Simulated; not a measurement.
# Preparing ThBr4 (I4_1/amd) as a host crystal, part 2 of 5

Before any defect goes in: ThBr4 (I4_1/amd) at rest, and how it screens a charge.

Plane-wave PAW DFT, PBEsol; relaxation of the host's cell and atoms; PAW set soft_1 (the session's first sound run).

So far: The starting structure; Host cell relaxation. The relaxed cell has a = 8.897, c = 7.952 Å (conventional setting).

## 3. Dielectric tensors of the host

The response to a uniform electric field gives the electronic dielectric tensor.

This step: plane-wave PAW DFPT, PBEsol; dielectric tensors, Born charges and zone-centre modes of the host; PAW set soft_1.

eps/input.yaml reads:

```yaml
crystal:
  lattice:
    - [-4.4483306564, 4.4483306564, 3.9758150883]
    - [4.4483306564, -4.4483306564, 3.9758150883]
    - [4.4483306564, 4.4483306564, -3.9758150883]
  atoms:
    - { symbol: Th, position: [0.75, 0.25, 0.5] }
    - { symbol: Th, position: [0.0, 0.0, 0.0] }
    - { symbol: Br, position: [0.2402922003, 0.9254038789, 0.3148883215] }
    - { symbol: Br, position: [0.6754038789, 0.8605155574, 0.1851116785] }
    - { symbol: Br, position: [0.0745961211, 0.3894844426, 0.3148883215] }
    - { symbol: Br, position: [0.5097077997, 0.3245961211, 0.1851116785] }
    - { symbol: Br, position: [0.1394844426, 0.3245961211, 0.8148883215] }
    - { symbol: Br, position: [0.0745961211, 0.7597077997, 0.6851116785] }
    - { symbol: Br, position: [0.6105155574, 0.9254038789, 0.6851116785] }
    - { symbol: Br, position: [0.6754038789, 0.4902922003, 0.8148883215] }
basis:
  ecutwfc: 420
hamiltonian:
  xc: pbesol
  pseudopotentials: { kind: paw, paw: { folder: soft_1 }, xc_functional: pbe }
kpoints:
  mp_grid: { grid: [4, 4, 4] }
scf:
  occupations: { method: fixed }
  max_iter: 100
phonons:
  method: dfpt
  dielectric: true
  rigid_motions: translations
```

Command:

```sh
> dft run input.yaml --threads 4 --pin off --max-ram 17899MiB --backend cpu --events-out ev --progress --plain --runs-dir out
```

Numbers of over 12 decimals in the logs are rounded to 6 here.

Output:

```text
[...]
Crystal: 10 atoms, lattice volume = 314.688 Å³
Basis set: ecut = 420 eV, 6161 PW (Γ), exchange–correlation on 120×120×120 points (8 copies of the dense FFT grid, shifted against one another)
Bands: 50, of which v1, the nominal top of the filled ones, is band 40 counted from 1 (39 counted from 0)
Symmetry: 16 space group operations
k-points: 36 of 64 (irreducible under 1 space group operation, time reversal used)
[...]
SCF iter   1: F=—  HF=-48039.727918 eV  |F-HF|=—  |Δ(HF+E_count)|=         —  Δρ=8.27e-2  dr2=7.66e1  ethr=3.10e-3  ⟨swp⟩=3.2  Hψ=5876  notcnv=0  defer=71
[...]
SCF iter  13: F=-48032.425255 eV  HF=-48032.425255 eV  |F-HF|=2.91e-11  |Δ(HF+E_count)|=  1.38e-10  Δρ=2.81e-8  dr2=5.87e-12  ethr=1.00e-12  ⟨swp⟩=6.0  Hψ=8795  notcnv=0
SCF 1 converged in 13 iterations: F = -48032.425255 eV  dr2 = 5.87e-12
[...]
NSCF: frozen V_eff on 1 k-points
DFPT response loops at Γ: preconditioner auto → Resta (q_TF=auto, 2.171 Å⁻¹)  ε∞=4.5 (no band partly filled); β = 1.00, the filter's whole step (`scf.mixing.beta` (0.50) is not read by the response loops at its default; [...]
── the response to a field inside a basis, on 4×4×4 k-points: an SCF that follows is theirs, and a resumed run solves both again ──
Bands: 41, of which v1, the nominal top of the filled ones, is band 40 counted from 1 (39 counted from 0)
k-points: 11 of 64
[...]
Eigensolver: Dense (11 Hₖ)
SCF iter   1: F=—  HF=-48032.051700 eV  |F-HF|=—  |Δ(HF+E_count)|=         —  Δρ=2.83e-4  dr2=1.79e-4  ethr=1.00e-1
[...]
SCF iter   5: F=-48032.051817 eV  HF=-48032.051817 eV  |F-HF|=2.79e-8  |Δ(HF+E_count)|=   6.22e-7  Δρ=1.87e-6  dr2=2.72e-8  ethr=4.52e-10
SCF 1 converged in 5 iterations: F = -48032.051817 eV  dr2 = 2.72e-8
[...]
SCF converged after 13 iterations
Free energy (F): -48032.425255 eV
[...]
Internal energy: -48032.425255 eV  (E = F + TS)
E sigma→0 (E₀):  -48032.425255 eV
Fermi energy:    4.636753 eV
[...]
--- Band table (eV; the first three rows and the last of 36) ---
[...]
[... further k-points left out ...]
--- Phonons (Γ-DFPT): 5 representative perturbations + reference, on 36 of 64 k-points (Σ response iterations 16) ---
  k mesh reduced under 1 symmetry operation, with k and −k counted as one. Each operation leaves every solved perturbation unchanged. A smaller set is not considered because the run solves the response to a homogeneous field
  ASR residual: 1.264e-4 → 0.000e0 eV/Å²; symmetrization residual: 3.324e-5 eV/Å²
  ASR residual per site (eV/Å²): 8.48e-5 8.48e-5 1.26e-4 1.26e-4 1.26e-4 1.26e-4 1.26e-4 1.26e-4 1.26e-4 1.26e-4
  Γ frequencies (cm⁻¹): 0.00 0.00 0.00 11.37 32.39 32.39 35.90 41.33 61.16 63.71 63.71 73.47 79.37 79.37 92.84 92.84 110.72 116.53 118.90 118.90 119.91 132.62 150.61 150.61 168.35 173.98 176.58 176.58 185.53 194.83
  ε∞ (high-frequency dielectric tensor):
        4.854498     0.000000     0.000000
        0.000000     4.854498    -0.000000
        0.000000    -0.000000     4.376726
  ε⁰ (static dielectric tensor: ions relaxed, cell fixed):
       12.450894    -0.000000     0.000000
       -0.000000    12.450894    -0.000000
        0.000000    -0.000000     7.426695
  ε⁰ − ε∞ (ionic part):
        7.596396    -0.000000     0.000000
       -0.000000     7.596396    -0.000000
        0.000000    -0.000000     3.049969
  softest optical mode at Γ: 11.37 cm⁻¹; the repairs (sum rule, projections) moved no ω² at Γ by more than (1.99 cm⁻¹)²
  Born effective charges Z* (e; rows j = field, columns β = displacement):
    site 0:
         5.84650    0.00000    0.00000
        -0.00000    5.84650   -0.00000
        -0.00000   -0.00000    4.07726
    site 1:
         5.84650    0.00000    0.00000
        -0.00000    5.84650    0.00000
        -0.00000   -0.00000    4.07726
    site 2:
        -0.40540    0.00000    0.00000
         0.00000   -2.51785   -0.45825
        -0.00000   -0.54035   -1.01932
    site 3:
        -2.51785   -0.00000    0.45825
         0.00000   -0.40540    0.00000
         0.54035   -0.00000   -1.01932
    site 4:
        -2.51785   -0.00000    0.45825
         0.00000   -0.40540    0.00000
         0.54035   -0.00000   -1.01932
    site 5:
        -0.40540    0.00000    0.00000
        -0.00000   -2.51785   -0.45825
        -0.00000   -0.54035   -1.01932
    site 6:
        -0.40540    0.00000    0.00000
        -0.00000   -2.51785    0.45825
         0.00000    0.54035   -1.01932
    site 7:
        -2.51785   -0.00000   -0.45825
         0.00000   -0.40540   -0.00000
        -0.54035   -0.00000   -1.01932
    site 8:
        -0.40540    0.00000    0.00000
        -0.00000   -2.51785    0.45825
        -0.00000    0.54035   -1.01932
    site 9:
        -2.51785   -0.00000   -0.45825
         0.00000   -0.40540    0.00000
        -0.54035   -0.00000   -1.01932
  Z* charge neutrality: 3.413e-2 e pre-enforcement
  solved inside a basis spanned on kpoints, on 4×4×4 k-points, its susceptibility summed on 8×8×6: ε∞ is read to err by 3.2e-2, Z* by 2.8e-2 e (field_mesh: kpoints solves on kpoints); Z* is corrected for what the basis lacks
  optical modes at Γ without the LO–TO term, one row a degenerate level:
      ω (cm⁻¹)  modes    IR ((D/Å)²/amu)
         11.37      1             0.0000
[...]
optical modes at Γ + LO–TO along q̂ = [1.0000, 0.0000, 0.0000]:
      ω (cm⁻¹)  modes    IR ((D/Å)²/amu)
[...]
optical modes at Γ + LO–TO along q̂ = [0.0000, 1.0000, 0.0000]:
      ω (cm⁻¹)  modes    IR ((D/Å)²/amu)
[...]
optical modes at Γ + LO–TO along q̂ = [0.0000, 0.0000, 1.0000]:
      ω (cm⁻¹)  modes    IR ((D/Å)²/amu)
[...]
92.84      2             3.7394
        110.72      1             0.0000
        118.90      2             0.0000
        119.91      1             0.0000
        132.62      1             0.0000
        147.26      1             4.1320
        150.61      2            21.9530
        173.54      1             2.2481
        173.98      1             0.0000
        176.58      2             0.0000
        185.53      1             0.0000
        194.83      1             0.0000
```

Run time: 3.6 min. Hardware: 4 threads of Arm Neoverse V2, shared host; peak memory 3 GiB.

Electronic dielectric tensor:

```
4.85 0.00 0.00
0.00 4.85 0.00
0.00 0.00 4.38
```

Static dielectric tensor:

```
12.45  0.00  0.00
 0.00 12.45  0.00
 0.00  0.00  7.43
```

The principal values of the electronic dielectric tensor are 4.38, 4.85 and 4.85. The principal values of the static dielectric tensor are 7.43, 12.45 and 12.45.

[end of part 2 of 5]

[Logs are printed without paths, hosts, clocks, repeated set-up lines and the standing remarks that a program may print on its own settings, such as how far it seeks lower states.]

[Hosts, paths, dates, database ids (printed as entryN), source tags and the programs' standing remarks are cut or masked in the printed files.]

[Runs of the host that timed out are not shown.]

[For some hosts the program warned that the k-mesh of the response run may be too coarse for force constants and the static dielectric constant; such warnings are not always shown.]
